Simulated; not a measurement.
# Second-order optical response of BeS

How strongly does BeS double the frequency of light? The cell comes from an older database entry, whose edges can differ from later determinations, mostly by under a per cent.

Program: an electronic-structure code. Level of theory: DFT, PBE, plane-wave PAW, default files, scalar-relativistic, independent-particle optical response without local fields. Results are calculated unless marked as measured.

The database entry behind the starting cell differs from later determinations by our own check (0.1 to 0.3 % short, probably kX units), so it need not match the best structure at ambient conditions.

## Step 1: Set-up

The structure is cubic, space group F-43m (No. 216). Conventional cell: a = 4.850 Å, b = 4.850 Å, c = 4.850 Å, α = 90.00°, β = 90.00°, γ = 90.00°. S has 4 Be at 2.10 Å nearest. Nearest to Be lie 4 S at 2.10 Å. Farther neighbours and most contacts between anions are not listed.

Structure file:

```cif
data_structure
_symmetry_space_group_name_H-M 'P 1'
_symmetry_Int_Tables_number 1
_cell_length_a 3.4295
_cell_length_b 3.4295
_cell_length_c 3.4295
_cell_angle_alpha 60.000
_cell_angle_beta 60.000
_cell_angle_gamma 60.000
_cell_volume 28.52
loop_
_atom_site_label
_atom_site_type_symbol
_atom_site_fract_x
_atom_site_fract_y
_atom_site_fract_z
_atom_site_occupancy
S1 S 0.75000 0.75000 0.75000 1
Be2 Be 0.00000 0.00000 0.00000 1
```

## Step 2: Ground state and bands

The self-consistent density comes first; it also tells whether there is a gap, which decides the occupations and the need for a Drude term.

This step: DFT, PBE, plane-wave PAW, default files, scalar-relativistic, ground state.

File input.yaml:

```yaml
crystal:
  lattice:
    - [0.0, 2.425, 2.425]
    - [2.425, 0.0, 2.425]
    - [2.425, 2.425, 0.0]
  atoms:
    - { symbol: S, position: [0.75, 0.75, 0.75] }
    - { symbol: Be, position: [0.0, 0.0, 0.0] }
kpoints:
  mp_grid: { grid: [8, 8, 8] }
  band_path:
    path:
      - [[0.0, 0.0, 0.0], [0.5, 0.0, 0.5], [0.5, 0.25, 0.75], [0.375, 0.375, 0.75], [0.0, 0.0, 0.0], [0.5, 0.5, 0.5], [0.625, 0.25, 0.625], [0.5, 0.25, 0.75], [0.5, 0.5, 0.5], [0.375, 0.375, 0.75]]
      - [[0.625, 0.25, 0.625], [0.5, 0.0, 0.5]]
    npoints: 6
scf:
  occupations: { method: fermi_dirac, width: 0.05 }
  n_extra_bands: 6
hamiltonian:
  xc: pbe
  pseudopotentials: { kind: paw }
output:
  forces: true
  stress: true
  populations: true
  write_bands: true
  write_density: true
  write_potential: true
  elf: true
  volumetric_format: npy
```

Run with:

```sh
$ dft run input.yaml --threads 4 --pin off --max-ram 8192MiB --backend cpu --events-out ev --progress --plain --runs-dir out
```

Numbers of over 12 decimals in the logs are rounded to 6 here.

The log of the run:

```text
[...]
Crystal: 2 atoms, lattice volume = 28.521 Å³
Basis set: ecut = 420 eV, 537 PW (Γ), exchange–correlation on 48×48×48 points (8 copies of the dense FFT grid, shifted against one another)
Bands: 10, of which v1, the nominal top of the filled ones, is band 4 counted from 1 (3 counted from 0)
[...]
Space group: F-43m (ITA 216), of the structure as read, at distance tolerance 3.1e-5 Å
k-points: 29 of 512 (time reversal used)
[...]
preconditioner: auto → none  [insulator: Δε(μ)=3.109 eV  Ē_g=14.675 eV  σ=0.050 eV  W_gap=1.00  n_scr=0 (ndim 8)  ℏωp=19.7 eV  f_vac=0.000  D(μ)=0.00/eV (n_scr^D=0)  ε∞_Penn≈2.8]
[...]
SCF 1 converged in 6 iterations: F = -996.963258 eV  dr2 = 2.54e-10
[...]
SCF converged after 6 iterations
Free energy (F): -996.963258 eV
[...]
Fermi energy:    6.898035 eV
[...]
```

Elapsed: 6.5 s, on 4 threads of Intel Xeon Platinum 8488C (Sapphire Rapids), shared host; peak memory 0.42 GiB.

Read-outs, printed or worked out from the files:

* free energy: -996.9633 eV
* Fermi energy: 6.898 eV
* gap by band count: 3.110 eV
* electrons: 8
* symmetry operations: 24
* pressure: 1.545 GPa
* gap on the k-mesh: 3.110 eV
* volume: 28.52 Å³
* gap on the path: 3.110 eV
* least direct gap on the path: 5.652 eV

There is a gap, 3.11 eV on the path. The cell is left with a pressure of 1.5 GPa, as it stands unrelaxed at this level.

## Step 3: Spectrum

The spectrum is a sum over vertical transitions between filled and empty bands at the fixed density, so many empty bands are needed.

This step: DFT, PBE, plane-wave PAW, default files, scalar-relativistic, independent-particle optical response without local fields.

input.yaml, the sections that differ from step 2:

```yaml
kpoints:
  mp_grid: { grid: [8, 8, 8] }
scf:
  occupations: { method: fixed }
output:
  optics:
    e_range: [0, 20]
    de: 0.05
    sigma: 0.1
    nscf_kmesh: { grid: [10, 10, 10] }
    bands: { spectra_wanted_up_to: 20 }
# crystal, hamiltonian: as in step 2
```

The log of the run:

```text
[...]
Crystal: 2 atoms, lattice volume = 28.521 Å³
Basis set: ecut = 420 eV, 537 PW (Γ)
Bands: 8, of which v1, the nominal top of the filled ones, is band 4 counted from 1 (3 counted from 0)
Symmetry: 24 space group operations
[...]
k-points: 29 of 512 (time reversal used)
[...]
SCF iter   1: F=—  HF=-996.963703 eV  |F-HF|=—  |Δ(HF+E_count)|=         —  Δρ=7.53e-4  dr2=1.55e-4  ethr=1.77e-3  ⟨swp⟩=4.6  Hψ=1674  notcnv=0  defer=43
[...]
SCF iter   8: F=-996.963261 eV  HF=-996.963261 eV  |F-HF|=9.09e-13  |Δ(HF+E_count)|=  6.82e-12  Δρ=5.87e-8  dr2=1.29e-12  ethr=1.00e-12  ⟨swp⟩=3.9  Hψ=960  notcnv=0
SCF 1 converged in 8 iterations: F = -996.963261 eV  dr2 = 1.29e-12
[...]
NSCF: frozen V_eff on 47 k-points
[...]
output.optics: what the bands over the 19 summed would add to eps1, eps2 and the energy-loss function is held between a lower and an upper bound (6 Lanczos steps). eps1, eps2 and their loss function (loss_summed_bands) are given on every row as the summed bands alone make them. Along an axis, on a row where the two bounds hold the loss function to about 1 % of the greater of itself and 0.5 % of |1/eps|, its cell (loss_completed) is given, with the completed eps1 and eps2 that it is formed of (a cell that is left empty reads nan in the table and null in the record). The two bounds hold it so along every axis on all 401 rows up to 20.000 eV. [rest of the remark cut]
SCF converged after 8 iterations
Free energy (F): -996.963261 eV
[...]
Internal energy: -996.963261 eV  (E = F + TS)
E sigma→0 (E₀):  -996.963261 eV
Fermi energy:    5.339949 eV
[...]
--- Band table (eV; the first three rows and the last of 29) ---
[...]
```

It took 2.4 s on 4 threads; peak memory 0.59 GiB; 8.3 s of CPU time.

Numbers from this step:

| Quantity | Value |
| --- | --- |
| electronic dielectric constant ε∞, mean over x, y and z (by symmetry where fewer were run) | 5.723 |
| absorption onset, first axis (α over 10⁴ cm⁻¹, or the direct gap if that lies higher) | 5.652 eV |
| main peak of Im epsilon, first axis | 6.962 eV |
| least direct gap on the mesh | 5.652 eV |
| bands summed | 19 |
| spectra valid up to | 28.75 eV |
| program's estimate of the k-sum error in Im epsilon | 0.12 % |
| electrons in the f-sum | 6.867 |

The Im ε, any direction has structure finer than the step of the table below, so its rows give means over 1 eV, whole bins alone (the curve runs from 0 to 20 eV). Peaks (eV: height): 7.0: 26.6.

Im ε, any direction against photon energy; means over each step:

```csv
photon energy (eV),"Im ε, any direction"
4,0
5,0.00450
6,8.43
7,19.2
8,11.4
9,6.28
10,3.55
11,2.41
12,1.91
13,1.52
14,1.01
15,0.771
16,0.583
17,0.473
18,0.380
19,0.330
```

## Step 4: Second-order susceptibility

The static χ(2) follows from first-order wave functions by the 2n+1 theorem, local fields included.

This step: DFT, PBE, plane-wave PAW, default files, scalar-relativistic, static second-order response by perturbation theory.

input.yaml, the sections that differ from step 3:

```yaml
dielectric:
  raman: true
# crystal, kpoints, scf, hamiltonian: as in step 3
# output: removed
```

The log of the run:

```text
[...]
Crystal: 2 atoms, lattice volume = 28.521 Å³
Basis set: ecut = 420 eV, 537 PW (Γ), exchange–correlation on 48×48×48 points (8 copies of the dense FFT grid, shifted against one another)
Bands: 8, of which v1, the nominal top of the filled ones, is band 4 counted from 1 (3 counted from 0)
[...]
k-points: 95 of 512 (irreducible under 4 space group operations, time reversal used)
[...]
SCF 1 converged in 7 iterations: F = -996.963258 eV  dr2 = 4.81e-12
[...]
DFPT response loops at Γ: preconditioner auto → none (the input reference at scf.mixing.eps_inf says where Resta's filter doesn't serve); β = 0.50; Broyden in place of MSR1
[...]
Bands: 5, of which v1, the nominal top of the filled ones, is band 4 counted from 1 (3 counted from 0)
k-points: 110
[...]
SCF 1 converged in 4 iterations: F = -996.963000 eV  dr2 = 5.79e-12
[...]
SCF converged after 7 iterations
Free energy (F): -996.963258 eV
[...]
Fermi energy:    5.339896 eV
[...]
ε∞ (high-frequency dielectric tensor):
[...]
solved inside a basis spanned on kpoints, on 10×10×10 k-points transformed towards the longest dipole: ε∞ is read to err by 1.3e-2, Z* by 6.4e-3 e (field_mesh: kpoints solves on kpoints); Z* is corrected for what the basis lacks
[...]
```

Run time: 13 s. Hardware: 4 threads; peak memory 0.68 GiB; 48 s of CPU time.

Read-outs, printed or worked out from the files:

* largest chi(2) component at low energy: 5.249 pm/V

Static second-order susceptibility; symmetry ties some of these components together. Chi2, by row:

```csv
component,χ(2) (pm/V),d (pm/V)
xyz,-5.25,-2.62
```

## Step 5: Summary of results

```json
{
 "gap on the path": "3.11 eV",
 "least direct gap on the path": "5.65 eV",
 "electronic dielectric constant ε∞, mean over x, y and z (by symmetry where fewer were run) (independent particles)": "5.72",
 "absorption onset, first axis (α over 10⁴ cm⁻¹, or the direct gap if that lies higher)": "5.65 eV",
 "main peak of Im epsilon, first axis": "6.96 eV",
 "largest chi(2) component at low energy (second-order susceptibility)": "5.25 pm/V"
}
```

In words: The largest component at low energy is 5.25 pm/V. In the base spectrum excitons and phonon-assisted transitions are missing, and so are local fields; PBE gaps are as a rule too small, which pulls the onset down and ε∞ up. In the base run ε includes the program's bounded estimate of what the bands above those summed add.

[Logs are printed without paths, hosts, clocks, repeated set-up lines and the standing remarks that a program may print on its own settings, such as how far it seeks lower states.]

[Hosts, paths, dates, database ids (printed as entryN), source tags and the programs' standing remarks are cut or masked in the printed files.]
